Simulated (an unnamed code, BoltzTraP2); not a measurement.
# O: band edges, effective masses and transport, part 2 of 4

Wanted: the gap, valleys, effective masses and constant-relaxation-time transport of O.

unnamed code; DFT PBEsol, scalar-relativistic, plane waves, PAW.

So far, gap on the ground-state mesh (eV): step 2 (a first look on a coarse mesh) 1.23; step 3 (rough relaxation) 1.49.

## (4) Relaxing the structure

Band edges move by tens of meV for each per cent of volume, so cell and ions are relaxed before anything is read from the bands.

The input, input.yaml:

```yaml
crystal:
  lattice:
    - [2.9806870404, -1.7408014934, -0.0139740118]
    - [2.9806870404, 1.7408014934, -0.0139740118]
    - [-2.5209316999, 0.0, 3.8110668103]
  atoms:
    - { symbol: O, position: [0.0209527339, 0.0209527339, 0.1455796956], spin: 0.61 }
    - { symbol: O, position: [0.9790472661, 0.9790472661, 0.8544203044], spin: 0.61 }
kpoints:
  mp_grid: { grid: [10, 10, 8] }
hamiltonian:
  xc: pbesol
scf:
  occupations: { method: gaussian, width: 0.02 }
output:
  forces: true
  stress: true
  eigenvalues: true
  populations: true
magnetization:
  spin_polarized: true
relax:
  adjacent_minimum: "off"
  f_tol: 0.005
  max_steps: 80
  cell: { stress_tol: 0.05 }
```

The run is started by

```
dft run input.yaml --threads 2 --pin off --max-ram 5120MiB --backend cpu --events-out ev --progress --plain --runs-dir out
```

Numbers of over 12 decimals in the logs are rounded to 6 here.

What it wrote:

```text
[...]
Crystal: 2 atoms, lattice volume = 39.427 Å³
Basis set: ecut = 420 eV, 771 PW (Γ), exchange–correlation on 48×48×64 points (8 copies of the dense FFT grid, shifted against one another)
Bands: 11, of which v1, the nominal top of the filled ones, is band 6 counted from 1 (5 counted from 0)
Symmetry: 4 space group operations
[...]
- [3.227248, -1.891112, -0.079738]
    - [3.227248, 1.891112, -0.079738]
    - [-2.811692, 1.9769174433175196e-19, 4.206642]
  atoms:
    - { symbol: O, position: [0.016318, 0.016318, 0.130369] }
    - { symbol: O, position: [0.983682, 0.983682, 0.869631] }
--- Löwdin populations: 2 sites ---
  site symbol       q [e]    m [muB]
     0      O      5.9462     0.9953
     1      O      5.9462     0.9953
  spilling = 0.008964 (of n_electrons = 12.000000)
[key lines of the parts left out:]
SCF converged after 6 iterations
Magnetization: 2.0000 μB (7.0000 up, 5.0000 down)
Free energy (F): -1116.581362 eV
Fermi energy:    -1.910765 eV
P = ⅓ Tr σ = 0.0121 GPa (0.121 kbar)
```

Wall time 2.1 min (2 threads of Intel Xeon Platinum 8375C at 2.90GHz (Ice Lake), shared host); peak memory 0.55 GiB.

Step by step (22 of 28):

| step | energy less that of the first step (eV) | largest force component (eV/Å) | pressure (GPa) | volume (Å³) |
| --- | --- | --- | --- | --- |
| 1 | 0.0000 | 0.0279 | 0.40 | 39.43 |
| 2 | 0.0027 | 0.0312 | 0.07 | 40.32 |
| 4 | 0.0037 | 0.0026 | 0.06 | 40.59 |
| 5 | 0.0045 | 0.0140 | -0.02 | 40.81 |
| 6 | 0.0046 | 0.0004 | 0.00 | 40.83 |
| 7* | -0.0024 | 0.0031 | 0.27 | 40.83 |
| 9 | 0.0050 | 0.0073 | 0.00 | 42.63 |
| 10 | 0.0048 | 0.0104 | 0.02 | 42.61 |
| 11 | 0.0048 | 0.0012 | 0.00 | 42.62 |
| 13 | -0.0016 | 0.0005 | 0.12 | 43.52 |
| 14 | 0.0070 | 0.0991 | -0.15 | 45.10 |
| 15 | 0.0079 | 0.0111 | -0.01 | 45.33 |
| 16 | 0.0085 | 0.0045 | 0.01 | 45.43 |
| 18 | -0.0011 | 0.0574 | 0.12 | 46.99 |
| 19 | 0.0020 | 0.2083 | -0.30 | 47.52 |
| 20 | 0.0006 | 0.0020 | 0.02 | 47.32 |
| 22* | -0.0088 | 0.0058 | 0.05 | 47.89 |
| 23 | -0.0038 | 0.0232 | 0.04 | 49.13 |
| 24 | -0.0021 | 0.0043 | -0.01 | 49.49 |
| 25* | -0.0092 | 0.0059 | 0.02 | 49.49 |
| 27 | -0.0052 | 0.0033 | -0.01 | 50.50 |
| 28* | -0.0095 | 0.0041 | 0.01 | 50.50 |

Relaxation steps marked * repeat the geometry before them on a plane-wave basis chosen anew for their cell, so energy and pressure can jump there. Other such steps can lie between the rows shown. Relaxation steps 3, 19 were tried and not accepted.

Forces are held to the 4 operations that the run works with; a distortion that breaks them can't arise in this run.

| cell as run | before | after | change |
| --- | --- | --- | --- |
| a (Å) | 3.452 | 3.741 | +8.4 % |
| b (Å) | 3.452 | 3.741 | +8.4 % |
| c (Å) | 4.569 | 5.060 | +10.7 % |
| α (°) | 118.67 | 119.81 | +1.0 % |
| β (°) | 118.67 | 119.81 | +1.0 % |
| γ (°) | 60.57 | 60.72 | +0.3 % |
| volume (Å³/atom) | 19.71 | 25.25 | +28.1 % |

The atoms that moved most (Å, as changes of fractional coordinates times the final cell):

| atom | dx | dy | dz | length |
| --- | --- | --- | --- | --- |
| O1 | 0.013 | 0.000 | -0.063 | 0.065 |
| O2 | -0.013 | 0.000 | 0.063 | 0.065 |

The relaxed structure:

```
O
1.0
     3.22725   -1.89111   -0.07974
     3.22725    1.89111   -0.07974
    -2.81169    0.00000    4.20664
O
2
Cartesian
  -0.2612 0.0000 0.5458
  3.9040 0.0000 3.5014
```

This step gave:

```
free energy                         : -1116.5814 eV
absolute magnetization              : 2.035 μB
site moments                        : 0.5513, 0.5513 μB
pressure                            : 0.01208 GPa
energy per atom                     : -558.2907 eV
volume per atom                     : 25.25 Å³
gap by spin                         : 6.082, 6.675 eV
gap on the ground-state mesh        : 1.826 eV
direct gap on the ground-state mesh : 1.955 eV
```

The relaxation ends with a largest force component of 0.0041 eV/Å and a pressure of 0.01 GPa.

## (5) Relaxation

This relaxation starts from the cell in which the run before ended, with a plane-wave basis chosen for that cell.

input.yaml, the sections that differ from step 4:

```yaml
crystal:
  lattice:
    - [3.2272475372, -1.8911116518, -0.0797382374]
    - [3.2272475372, 1.8911116518, -0.0797382374]
    - [-2.811692269, 0.0, 4.2066417988]
  atoms:
    - { symbol: O, position: [0.016318139, 0.016318139, 0.1303685839], spin: 0.61 }
    - { symbol: O, position: [0.983681861, 0.983681861, 0.8696314161], spin: 0.61 }
output:
  forces: true
  stress: true
  eigenvalues: true
  populations: true
  write_density: true
  write_potential: true
  elf: true
  volumetric_format: npy
# kpoints, hamiltonian, scf, magnetization, relax: as in step 4
```

What it wrote:

```text
[...]
Crystal: 2 atoms, lattice volume = 50.499 Å³
Basis set: ecut = 420 eV, 995 PW (Γ), exchange–correlation on 54×54×72 points (8 copies of the dense FFT grid, shifted against one another)
Bands: 11, of which v1, the nominal top of the filled ones, is band 6 counted from 1 (5 counted from 0)
Symmetry: 4 space group operations
[...]
- [3.2272475372, 1.8911116518, -0.0797382374]
    - [-2.811692269, 0.0, 4.2066417988]
  atoms:
    - { symbol: O, position: [0.016318, 0.016318, 0.1303685839] }
    - { symbol: O, position: [0.983682, 0.983682, 0.869631] }
--- Löwdin populations: 2 sites ---
  site symbol       q [e]    m [muB]
     0      O      5.9462     0.9953
     1      O      5.9462     0.9953
  spilling = 0.008964 (of n_electrons = 12.000000)
[key lines of the parts left out:]
SCF converged after 3 iterations
Magnetization: 2.0000 μB (7.0000 up, 5.0000 down)
Free energy (F): -1116.581362 eV
Fermi energy:    -1.910766 eV
P = ⅓ Tr σ = 0.0121 GPa (0.121 kbar)
```

Elapsed: 13 s, on 2 threads; peak memory 0.56 GiB.

Little changed from the start: no atom moved by 0.005 Å and no cell edge by 0.1 %.

This step gave:

* pressure: 0.01207 GPa

## (6) Tighter thresholds

The runs that follow take small differences, which need a base closer to rest than an ordinary relaxation gives.

Changes to input.yaml since step 5:

```diff
@@ -19,6 +19,2 @@
   populations: true
-  write_density: true
-  write_potential: true
-  elf: true
-  volumetric_format: npy
 magnetization:
@@ -27,4 +23,4 @@
   adjacent_minimum: "off"
-  f_tol: 0.005
-  max_steps: 80
-  cell: { stress_tol: 0.05 }
+  f_tol: 0.001
+  max_steps: 60
+  cell: { stress_tol: 0.01 }
```

What it wrote:

```text
Engine: dft, x86_64-unknown-linux-gnu
Pseudopotentials: kind: paw
Pseudopotential: O, paw, valence charge 6, recommended cutoff 420 eV (normal), O.paw
Functional definition: PBEsol
  exchange = pbesol_x
  correlation = pbesol_c
Crystal: 2 atoms, lattice volume = 50.499 Å³
Basis set: ecut = 420 eV, 995 PW (Γ), exchange–correlation on 54×54×72 points (8 copies of the dense FFT grid, shifted against one another)
Bands: 11, of which v1, the nominal top of the filled ones, is band 6 counted from 1 (5 counted from 0)
Symmetry: 4 space group operations
Space group: C2/m (ITA 12), of the structure as read, at distance tolerance 3.7e-5 Å
Magnetic group: BNS 12.58 (UNI 65), of the structure as read, at distance tolerance 3.7e-5 Å
k-points: 227 of 800
Non-local potential: O, projectors of the file, l = 0: 2, l = 1: 2, l = 2: 1
PAW form: soft (Blöchl's): semilocal exchange-correlation on the pseudo side does not see the compensation charge
PAW frozen core: O, regenerated for the run's functional, and the local potential with it (the file was generated under x = pbe(κ = 0.804, μ = 0.219515), c = pbe(β = 0.066725))
PAW one-centre angular grid: O, 110 points (default); XC on 64 Gauss nodes
Initial density: superposition of atomic densities (chi_scale 0.1, normalization cell)
Starting moments: Σ|m| = 1.22 μB on 2 of 2 sites
Initial wavefunctions: pseudopotential atomic-orbital guess
Functional: x = pbesol(κ = 0.804, μ = 0.123457), c = pbesol(β = 0.046)
SCF iter   1: F=—  HF=-1116.312940 eV  |F-HF|=—  |Δ(HF+E_count)|=         —  Δρ=6.27e-2 (↑6.27e-2 ↓3.72e-2)  dr2=5.26e-1  dr2_m=9.02e-1  M=2.000 μB ∫|m|=2.003 μB  β_m=1.00  ethr=3.10e-3  ⟨swp⟩=5.4  Hψ=28664  notcnv=0
preconditioner: auto → none  [insulator: Δε(μ)=0.584 eV  Ē_g=15.420 eV  σ=0.020 eV  W_gap=1.00  n_scr=12 (ndim 8)  ℏωp=16.5 eV  f_vac=0.404  D(μ)=0.00/eV (n_scr^D=0)  ε∞_Penn≈2.1]
SCF iter   2: F=—  HF=-1116.419932 eV  |F-HF|=—  |Δ(HF+E_count)|=   1.07e-1  Δρ=1.96e-2 (↑1.96e-2 ↓1.39e-2)  dr2=1.63e-1  dr2_m=1.66e-2  M=2.000 μB ∫|m|=2.024 μB  β_m=1.00  ethr=3.10e-3  ⟨swp⟩=2.5  Hψ=12467  notcnv=0  defer=376
SCF iter   3: F=—  HF=-1116.457841 eV  |F-HF|=—  |Δ(HF+E_count)|=   3.79e-2  Δρ=4.20e-3 (↑4.20e-3 ↓3.90e-3)  dr2=5.00e-3  dr2_m=7.08e-4  M=2.000 μB ∫|m|=2.030 μB  β_m=1.00  ethr=1.36e-3  ⟨swp⟩=2.1  Hψ=8654  notcnv=0  defer=376
SCF iter   4: F=—  HF=-1116.515830 eV  |F-HF|=—  |Δ(HF+E_count)|=   5.80e-2  Δρ=8.68e-4 (↑8.68e-4 ↓6.06e-4)  dr2=2.52e-4  dr2_m=8.03e-5  M=2.000 μB ∫|m|=2.031 μB  β_m=1.00  ethr=4.17e-5  ⟨swp⟩=2.5  Hψ=12097  notcnv=0  defer=379
[...]
relax step  60: F+E_penalty+E_count = -1116.58174681 eV  Δ(F+E_penalty+E_count) = -2.047e-4 eV  max|allowed force component| = 1.596e-3 eV/Å  Δτ_max = 0.0034 Å  P = -0.003 GPa  Ω = 51.332 Å³  energy of the carried Pulay correction = -1.233e-4 eV  (7 SCF iters, accepted)
Step failed. What follows is not a result of the run: it is the report of the last solve that finished, which converged after 7 SCF iterations.
Magnetization: 2.0000 μB (7.0000 up, 5.0000 down)
Absolute magnetization: 2.0357 μB (∫|ρ↑−ρ↓|, with the PAW one-centre terms)
Spin contamination: 0.0043 ħ² per cell (⟨S²⟩ above its minimum at these occupations)
Per-site moments (μB) at R_I (Å): [(0.551347, 0.499183), (0.551347, 0.499183)]
Free energy (F): -1116.581747 eV
Harris-Foulkes:  -1116.581747 eV  (|F-HF|=0.00e0)
Internal energy: -1116.581747 eV  (E = F + TS)
E sigma→0 (E₀):  -1116.581747 eV
Fermi energy:    -1.959087 eV
--- Per-component energies (eV) ---
  E_band       = -148.981400
  E_kinetic    = 340.722028
  E_local      = -1193.907034  (includes V_loc(G=0)·N_el)
  E_nonlocal   = 98.601022
  E_hartree    = 428.038535
  E_xc         = -140.836628
  E_vxc        = -180.231870  (∫ρ·V_xc dr)
  E_paw        = -303.590099  (= ΣΔE_a)
  E_vpaw       = -70.247356  (= ΣTr[D̂ρ^β])
  E_aug_tail   = 0.004738  (compensation charges beyond the density's cutoff)
  E_ewald      = -345.684885
  E_core_change = 0.070576  (= ΣΔE_core)
  E_smearing   = -0.000000  (= −TS)
  E_closure    = 0.000000  (closes the sum)
  Σ components = -1116.581747   (vs F -1116.581747, Δ=0.00e0)
--- Forces (eV/Å), atoms counted from 1 ---
  atom   1  O      0.00097085     0.00000000    -0.00159565
  atom   2  O     -0.00097085    -0.00000000     0.00159565
  max |Σ_I F_I| component: 0.00e0 eV/Å
--- Stress (GPa, compression-positive) ---
       -0.597809       0.000000      -0.081047
        0.000000      -0.638279      -0.000000
       -0.081048      -0.000000      -0.487458
  P = ⅓ Tr σ = -0.5745 GPa (-5.745 kbar)
--- Band table (eV; the first three rows and the last of 454) ---
  k-point 0 ↑: bands = [... 2 lower, -10.0745, -9.6416, -9.6201, -3.1607, -3.0202, 3.1538, 7.8923, 10.2936, ... 1 higher]
  k-point 1 ↑: bands = [... 2 lower, -10.0378, -9.6461, -9.6244, -3.1452, -3.0104, 3.2032, 7.6214, 9.2724, ... 1 higher]
  k-point 2 ↑: bands = [... 2 lower, -9.9470, -9.6570, -9.6380, -3.1078, -2.9872, 3.3702, 6.6522, 8.8581, ... 1 higher]
  k-point 226 ↓: bands = [... 2 lower, -8.7682, -8.1391, -7.8977, -0.9052, -0.7525, 5.6210, 6.9169, 9.3061, ... 1 higher]
End of that report.
Error: variable-cell relaxation did not converge after 60 `relax_step` rows, as none of its last 16 fresh-basis SCF(s) at a relaxed cell met both thresholds with a finite energy. The last misses `relax.cell.stress_tol`: largest allowed force component 3.12e-4 eV/Å (`relax.f_tol` 1.00e-3 eV/Å), stress off the target on the free part of the cell 1.75e-2 GPa (`relax.cell.stress_tol` 1.00e-2 GPa), F+E_penalty+E_count -11 [...]
  cell:  # Å, volume = 51.3469 Å³
    - [3.247035, -1.963535, -0.078860]
    - [3.247035, 1.963535, -0.078860]
    - [-2.830533, -2.3924444771143498e-17, 4.095533]
  atoms:
    - { symbol: O, position: [0.015151, 0.015151, 0.132110] }
    - { symbol: O, position: [0.984849, 0.984849, 0.867890] }
```

It took 4.7 min on 2 threads; peak memory 0.55 GiB.

The run stopped before the relaxation met all its tests.

The program's message: “variable-cell relaxation did not converge after 60 `relax_step` rows, as none of its last 16 fresh-basis SCF(s) at a relaxed cell met both thresholds with a finite energy. The last misses `relax.cell. …”

## (7) Band mesh and path

A mesh of 12×12×8 points at fixed density shows where the extrema lie and feeds the interpolation.

input.yaml, the sections that differ from step 6:

```yaml
kpoints:
  mp_grid: { grid: [10, 10, 8] }
  band_path:
    path:
      - [[0.0, 0.0, 0.0], [-0.3784007, 0.3784007, 0.0]]
      - [[-0.6215993, -0.3784007, 0.0], [-0.5, -0.5, 0.0], [0.0, 0.0, 0.0], [-0.5, -0.5, 0.5], [-0.71598309, -0.28401691, 0.5]]
      - [[-0.28401691, 0.28401691, 0.5], [0.0, 0.0, 0.5], [0.0, 0.0, 0.0]]
      - [[-0.5, 0.0, 0.5], [0.0, 0.0, 0.0], [-0.5, 0.0, 0.0]]
    npoints: 8
scf:
  occupations: { method: gaussian, width: 0.01 }
  n_extra_bands: 8
output:
  eigenvalues: true
  populations: true
  boltztrap: { nscf_kmesh: [12, 12, 8] }
checkpoint:
  read: start.run
  write: ck
  compress: false
  write_wavefunctions: false
  write_every: 100000
# crystal, hamiltonian, magnetization: as in step 6
# relax: removed
```

What it wrote:

```text
Warning: checkpoint.read: basis.xc_grid differs: saved 2, current 1 (points along each axis for each point of the dense box; where the key is left out runs that use forces, runs that use the stress, dielectric runs by a finite field, finite-displacement phonons, runs of phonons.displacement_patterns under a GGA or a meta-GGA, phonons by method: dfpt, dielectric runs by the response, runs on support functions, runs on [...]
[...]
Crystal: 2 atoms, lattice volume = 50.499 Å³
Basis set: ecut = 420 eV, 995 PW (Γ)
Bands: 14, of which v1, the nominal top of the filled ones, is band 6 counted from 1 (5 counted from 0)
Symmetry: 4 space group operations
[...]
k-points: 227 of 800
[...]
SCF iter   2: F=-1116.581419 eV  HF=-1116.581419 eV  |F-HF|=1.96e-9  |Δ(HF+E_count)|=   1.87e-8  Δρ=5.57e-7 (↑5.57e-7 ↓4.20e-7)  dr2=1.42e-10  dr2_m=4.64e-11  M=2.000 μB ∫|m|=2.034 μB  ethr=3.63e-12  ⟨swp⟩=3.8  Hψ=17805  notcnv=0
SCF 1 converged in 2 iterations: F = -1116.581419 eV  dr2 = 1.42e-10
[...]
NSCF: frozen V_eff on 76 k-points
[...]
SCF converged after 2 iterations
Magnetization: 2.0000 μB (7.0000 up, 5.0000 down)
Absolute magnetization: 2.0354 μB (∫|ρ↑−ρ↓|, with the PAW one-centre terms)
[...]
Per-site moments (μB) at R_I (Å): [(0.551344, 0.499212), (0.551344, 0.499212)]
Free energy (F): -1116.581419 eV
[...]
Internal energy: -1116.581419 eV  (E = F + TS)
E sigma→0 (E₀):  -1116.581419 eV
Fermi energy:    -1.910730 eV
[...]
--- Band table (eV; the first three rows and the last of 454) ---
  k-point 0 ↑: bands = [... 2 lower, -10.0155, -9.5584, -9.5479, -3.0937, -2.9279, 3.2577, 7.9052, 9.8478, ... 4 higher]
  k-point 1 ↑: bands = [... 2 lower, -9.9812, -9.5619, -9.5522, -3.0799, -2.9193, 3.2967, 7.5436, 9.1237, ... 4 higher]
  k-point 2 ↑: bands = [... 2 lower, -9.8961, -9.5705, -9.5639, -3.0444, -2.8991, 3.4308, 6.5207, 8.8996, ... 4 higher]
  k-point 226 ↓: bands = [... 2 lower, -8.7257, -8.1229, -7.8096, -0.8529, -0.6529, 5.7344, 7.1118, 9.4426, ... 4 higher]
--- Löwdin populations: 2 sites ---
  site symbol       q [e]    m [muB]
     0      O      5.9462     0.9953
     1      O      5.9462     0.9953
  spilling = 0.008964 (of n_electrons = 12.000000)
```

Wall time 9.3 s (2 threads); peak memory 0.54 GiB; 18 s of CPU time.

This step gave:

* gap by spin: 6.081, 6.675 eV

The electronic bands at the labelled points (eV, zero at the Fermi level of the run; # counts the bands kept):

| point | up #1 | up #2 | up #3 | down #1 | down #2 | down #3 |
| --- | --- | --- | --- | --- | --- | --- |
| Γ | -1.18 | -1.02 | 5.17 | 1.04 | 1.27 | 5.51 |
| halfway | -1.15 | -1.10 | 6.55 | 1.07 | 1.15 | 6.95 |
| C | -1.02 | -1.01 | 9.09 | 1.25 | 1.25 | 9.39 |
| jump to C2 | -1.02 | -1.01 | 9.09 | 1.25 | 1.25 | 9.39 |
| halfway | -1.00 | -0.94 | 8.90 | 1.25 | 1.36 | 9.35 |
| Y2 | -1.00 | -0.91 | 8.82 | 1.25 | 1.40 | 9.26 |
| halfway | -1.08 | -0.96 | 6.41 | 1.18 | 1.33 | 6.80 |
| Γ | -1.18 | -1.02 | 5.17 | 1.04 | 1.27 | 5.51 |
| halfway | -1.15 | -1.01 | 5.83 | 1.07 | 1.26 | 6.22 |
| M2 | -1.14 | -1.01 | 7.14 | 1.06 | 1.26 | 7.64 |
| halfway | -1.12 | -1.10 | 7.42 | 1.10 | 1.14 | 7.94 |
| D | -1.21 | -1.08 | 7.78 | 0.98 | 1.17 | 8.39 |
| jump to D2 | -1.21 | -1.08 | 7.78 | 0.98 | 1.17 | 8.39 |
| halfway | -1.11 | -1.07 | 6.50 | 1.11 | 1.19 | 7.02 |
| A | -1.08 | -0.96 | 5.79 | 1.17 | 1.34 | 6.24 |
| halfway | -1.13 | -0.99 | 5.34 | 1.10 | 1.30 | 5.71 |
| Γ | -1.18 | -1.02 | 5.17 | 1.04 | 1.27 | 5.51 |
| jump to L2 | -1.24 | -1.06 | 7.47 | 0.91 | 1.21 | 8.06 |
| halfway | -1.15 | -1.09 | 5.91 | 1.06 | 1.17 | 6.30 |
| Γ | -1.18 | -1.02 | 5.17 | 1.04 | 1.27 | 5.51 |
| halfway | -1.16 | -1.05 | 6.11 | 1.07 | 1.22 | 6.50 |
| V2 | -1.23 | -0.98 | 8.05 | 0.97 | 1.30 | 8.51 |

The electronic bands as a text plot (rows in eV, shown from -1.2 to 5.5 only; labels by their first letter):

```
    5.4 |**               ****                  *  *    * **
    5.1 |*                  *                    ***     **
    4.8 |
    4.5 |
    4.2 |
    4.0 |
    3.7 |
    3.4 |
    3.1 |
    2.8 |
    2.6 |
    2.3 |
    2.0 |
    1.7 |
    1.4 |         ********                   ****               *
    1.1 |*******************************************************
    0.9 |                              ***          *          **
    0.6 |
    0.3 |
    0.0 |
   -0.3 |
   -0.5 |
   -0.8 |         ******                      *
   -1.1 |********************************************************
         Γ      C|C Y       Γ     M   D|D    A    Γ|L     Γ     V
```

No band crosses the Fermi level on this path.

(Part 2 of 4 ends here.)

[Launcher and loader lines and one remark on files are left out of these logs.]

[Logs are printed without paths, hosts, clocks, repeated set-up lines and the standing remarks that a program may print on its own settings, such as how far it seeks lower states.]

[Hosts, paths, dates, database ids (printed as entryN), source tags and the programs' standing remarks are cut or masked in the printed files.]
